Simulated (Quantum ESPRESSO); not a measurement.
# Li2MnO2 with and without spin polarisation, part 2 of 2

Does Li2MnO2 keep a moment from a parallel start?

Quantum ESPRESSO 7.5; PBE with U = 4 eV on Mn d (ortho-atomic projectors); plane waves with GBRV 1.5 PBE potentials, no spin-orbit coupling.

So far, absolute magnetization (μB): step 2 (run 1 (ferro +)) 5.00.

**3. Start 2: no spin polarisation**

pw.in

```
&CONTROL
  calculation = 'scf'
  prefix = 'pwscf'
  outdir = './tmp'
  pseudo_dir = './pseudo'
  disk_io = 'nowf'
  tprnfor = .true.
  tstress = .true.
/
&SYSTEM
  ibrav = 0
  nat = 5
  ntyp = 3
  ecutwfc = 40
  ecutrho = 280
  nbnd = 25
  occupations = 'smearing'
  smearing = 'fd'
  degauss = 0.00734986
/
&ELECTRONS
  conv_thr = 1d-08
  electron_maxstep = 150
  mixing_beta = 0.3
/
ATOMIC_SPECIES
Li      6.9400 li_pbe_v1.4.uspp.F.UPF
Mn     54.9380 mn_pbe_v1.5.uspp.F.UPF
O      15.9990 o_pbe_v1.2.uspp.F.UPF
CELL_PARAMETERS bohr
   6.0376749682    0.0000000000    0.0000000000
  -3.0188374841    5.2287799023    0.0000000000
   0.0000000000    0.0000000000   10.0212176389
ATOMIC_POSITIONS crystal
Li      0.6666666667    0.3333333333    0.3910000000
Li      0.3333333333    0.6666666667    0.6090000000
Mn      0.0000000000    0.0000000000    0.0000000000
O       0.3333333333    0.6666666667    0.2490000000
O       0.6666666667    0.3333333333    0.7510000000
K_POINTS automatic
8 8 4 0 0 0
HUBBARD {ortho-atomic}
U Mn-3d 4.0000
```

Started as:

```console
> OMP_NUM_THREADS=1 mpirun -n 2 pw.x -nk 2 -in pw.in > pw.out
```

What it wrote:

```text
[banner, memory and clock lines left out]
Program PWSCF v.7.5 starts

     Message from routine setup:
     using ibrav=0 with symmetry is DISCOURAGED, use correct ibrav instead

     bravais-lattice index     =            0
     lattice parameter (alat)  =       6.0377  a.u.
     unit-cell volume          =     316.3666 (a.u.)^3
     number of atoms/cell      =            5
     number of atomic types    =            3
     number of electrons       =        33.00
     number of Kohn-Sham states=           25
     kinetic-energy cutoff     =      40.0000  Ry
     charge density cutoff     =     280.0000  Ry
     scf convergence threshold =      1.0E-08
     mixing beta               =       0.3000
     number of iterations used =            8  plain     mixing
     Exchange-correlation= SLA  PW   PBE  PBE
                           (   1   4   3   4   0   0   0)
     Hubbard projectors: ortho-atomic
     Hubbard parameters of DFT+U (Dudarev formulation) in eV:
     U(Mn-3d) =  4.0000

     Internal variables: lda_plus_u =T, lda_plus_u_kind = 0

     Internal variables: orbital_resolved =F, hub_pot_fix =F, apply_U = F

     celldm(1)=   6.037675  celldm(2)=   0.000000  celldm(3)=   0.000000
     celldm(4)=   0.000000  celldm(5)=   0.000000  celldm(6)=   0.000000

     crystal axes: (cart. coord. in units of alat)
               a(1) = (   1.000000   0.000000   0.000000 )
               a(2) = (  -0.500000   0.866025   0.000000 )
               a(3) = (   0.000000   0.000000   1.659781 )

     reciprocal axes: (cart. coord. in units 2 pi/alat)
               b(1) = (  1.000000  0.577350 -0.000000 )
               b(2) = (  0.000000  1.154701  0.000000 )
               b(3) = (  0.000000 -0.000000  0.602489 )

     PseudoPot. # 1 for Li read from file:
     li_pbe_v1.4.uspp.F.UPF
     Pseudo is Ultrasoft, Zval =  3.0

     PseudoPot. # 2 for Mn read from file:
     mn_pbe_v1.5.uspp.F.UPF
     Pseudo is Ultrasoft + core correction, Zval = 15.0

     PseudoPot. # 3 for O  read from file:
     o_pbe_v1.2.uspp.F.UPF
     Pseudo is Ultrasoft + core correction, Zval =  6.0

     atomic species   valence    mass     pseudopotential
     Li                3.00     6.94000     Li( 1.00)
     Mn               15.00    54.93800     Mn( 1.00)
     O                 6.00    15.99900     O ( 1.00)

     12 Sym. Ops., with inversion, found

   Cartesian axes

     site n.     atom                  positions (alat units)
         1        Li     tau(   1) = (   0.5000000   0.2886751   0.6489743  )
         2        Li     tau(   2) = (  -0.0000000   0.5773503   1.0108066  )
         3        Mn     tau(   3) = (   0.0000000   0.0000000   0.0000000  )
         4        O      tau(   4) = (  -0.0000000   0.5773503   0.4132854  )
         5        O      tau(   5) = (   0.5000000   0.2886751   1.2464955  )

     number of k points=    35  Fermi-Dirac smearing, width (Ry)=  0.0073
                       cart. coord. in units 2pi/alat
        k(    1) = (   0.0000000   0.0000000   0.0000000), wk =   0.0078125
        k(    2) = (   0.0000000   0.0000000   0.1506223), wk =   0.0156250
        k(    3) = (   0.0000000   0.0000000  -0.3012446), wk =   0.0078125
        k(    4) = (   0.0000000   0.1443376   0.0000000), wk =   0.0468750
        k(    5) = (   0.0000000   0.1443376   0.1506223), wk =   0.0468750
        [... 30 further k-points ...]

     Dense  grid:    24983 G-vectors     FFT dimensions: (  36,  36,  54)

     Smooth grid:    10817 G-vectors     FFT dimensions: (  25,  25,  45)

     Check: negative core charge=   -0.000033

     Initial potential from superposition of free atoms

     starting charge      31.5984, renormalised to      33.0000

     STARTING HUBBARD OCCUPATIONS:

     =================== HUBBARD OCCUPATIONS ===================
     ------------------------ ATOM    3 ------------------------
     Tr[ns(  3)] =   5.00000
     [... lines left out ...]
     Number of occupied Hubbard levels =    5.0000

     Atomic wfc used for Hubbard projectors are orthogonalized

     Starting wfcs are   31 randomized atomic wfcs

     Self-consistent Calculation

     iteration #  1     ecut=    40.00 Ry     beta= 0.30
     Davidson diagonalization with overlap
     ethr =  1.00E-02,  avg # of iterations =  2.9

     =================== HUBBARD OCCUPATIONS ===================
     ------------------------ ATOM    3 ------------------------
     Tr[ns(  3)] =   1.75379
     [... lines left out ...]
     Number of occupied Hubbard levels =    1.7538

     total energy              =    -299.79120595 Ry
     estimated scf accuracy    <      13.48370207 Ry

     iteration #  2     ecut=    40.00 Ry     beta= 0.30
     Davidson diagonalization with overlap
     ethr =  1.00E-02,  avg # of iterations =  3.4

     total energy              =    -301.67259115 Ry
     estimated scf accuracy    <      31.94604127 Ry

     [... further iterations left out ...]

     iteration # 14     ecut=    40.00 Ry     beta= 0.30
     Davidson diagonalization with overlap
     ethr =  7.62E-09,  avg # of iterations =  1.5

     total energy              =    -304.69159021 Ry
     estimated scf accuracy    <       0.00000094 Ry

     iteration # 15     ecut=    40.00 Ry     beta= 0.30
     Davidson diagonalization with overlap
     ethr =  2.86E-09,  avg # of iterations =  1.0

     End of self-consistent calculation

     =================== HUBBARD OCCUPATIONS ===================
     ------------------------ ATOM    3 ------------------------
     Tr[ns(  3)] =   5.49955
     [... lines left out ...]
     Number of occupied Hubbard levels =    5.4995
     [... lines left out ...]
     the Fermi energy is     8.2277 ev

!    total energy              =    -304.69159102 Ry
     estimated scf accuracy    <          7.1E-09 Ry
     smearing contrib. (-TS)   =      -0.00908475 Ry
     internal energy E=F+TS    =    -304.68250628 Ry

     The total energy is F=E-TS. E is the sum of the following terms:
     one-electron contribution =    -169.45735907 Ry
     hartree contribution      =      96.57006632 Ry
     xc contribution           =     -48.07518995 Ry
     ewald contribution        =    -183.87276303 Ry
     Hubbard energy            =       0.15273945 Ry

     convergence has been achieved in  15 iterations

     Forces acting on atoms (cartesian axes, Ry/au):

     atom    1 type  1   force =     0.00000000   -0.00000000   -0.04812451
     atom    2 type  1   force =     0.00000000   -0.00000000    0.04812451
     atom    3 type  2   force =     0.00000000   -0.00000000    0.00000000
     atom    4 type  3   force =     0.00000000    0.00000000   -0.02983290
     atom    5 type  3   force =     0.00000000    0.00000000    0.02983290

     Total force =     0.080075     Total SCF correction =     0.000043

     Computing stress (Cartesian axis) and pressure

          total   stress  (Ry/bohr**3)                   (kbar)     P=     -124.89
  -0.00080437   0.00000000   0.00000000         -118.33        0.00        0.00
   0.00000000  -0.00080437   0.00000000            0.00     -118.33        0.00
   0.00000000   0.00000000  -0.00093832            0.00        0.00     -138.03
```

Wall time 24 s (2 MPI ranks of Intel Xeon Platinum 8375C at 2.90GHz (Ice Lake), shared host); peak memory 0.23 GiB.

This step gave:

```yaml
smearing_term_ts: 0.1236 eV
pressure: -12.49 GPa
final_state: non-magnetic (no spin polarisation)
```

**4. Ranking**

An order is kept where moments of 0.15 μB or more survive with the typed signs; meshes match where a doubled cell samples the same k points as the first cell.

Orders:

```csv
start,final state,typed order kept,energy over the lowest (meV a seeded atom),largest site moment (μB),net moment (μB a cell of the first run),mesh matched,CPU time (s)
ferro +,ferromagnetic,yes,0,4.319,5,yes,64.94
no spin polarisation,non-magnetic,-,4164,0,0,yes,47.99
```

**5. Occupations of the corrected shells in the lowest state**

Occupations of the Hubbard shells:

```csv
block,type,shell,spin,electrons,occupation numbers
3,Mn,3d,up,4.971,0.993 0.993 0.995 0.995 0.995
3,Mn,3d,down,0.2452,0.023 0.025 0.025 0.086 0.086
```

**6. Outcome**

| Item | Value |
| --- | --- |
| state found | ferromagnetic (from ferro +) |
| largest site moment | 4.32 μB |
| state without moments (under the same U) | 4164 meV a seeded atom higher |

What this shows: Under a U the spinless run pays the Hubbard penalty of a partly filled shell, so its energy overstates what forming the moments gains. No opposed start was run, so this says nothing of the order that the crystal takes. Energies are free energies at an electronic temperature of 1160 K, which lowers moments and differences where the moments are itinerant.

[Logs and program files are shortened in this print: banners, set-up blocks, solver, clock and traceback lines can be left out without a mark of their own.]

[Logs are printed without paths, hosts, clocks, repeated set-up lines and the standing remarks that a program may print on its own settings, such as how far it seeks lower states.]

[Hosts, paths, dates, database ids (printed as entryN), source tags and the programs' standing remarks are cut or masked in the printed files.]

[Where a cell is said to come from a database of computed structures, the database is the Materials Project.]
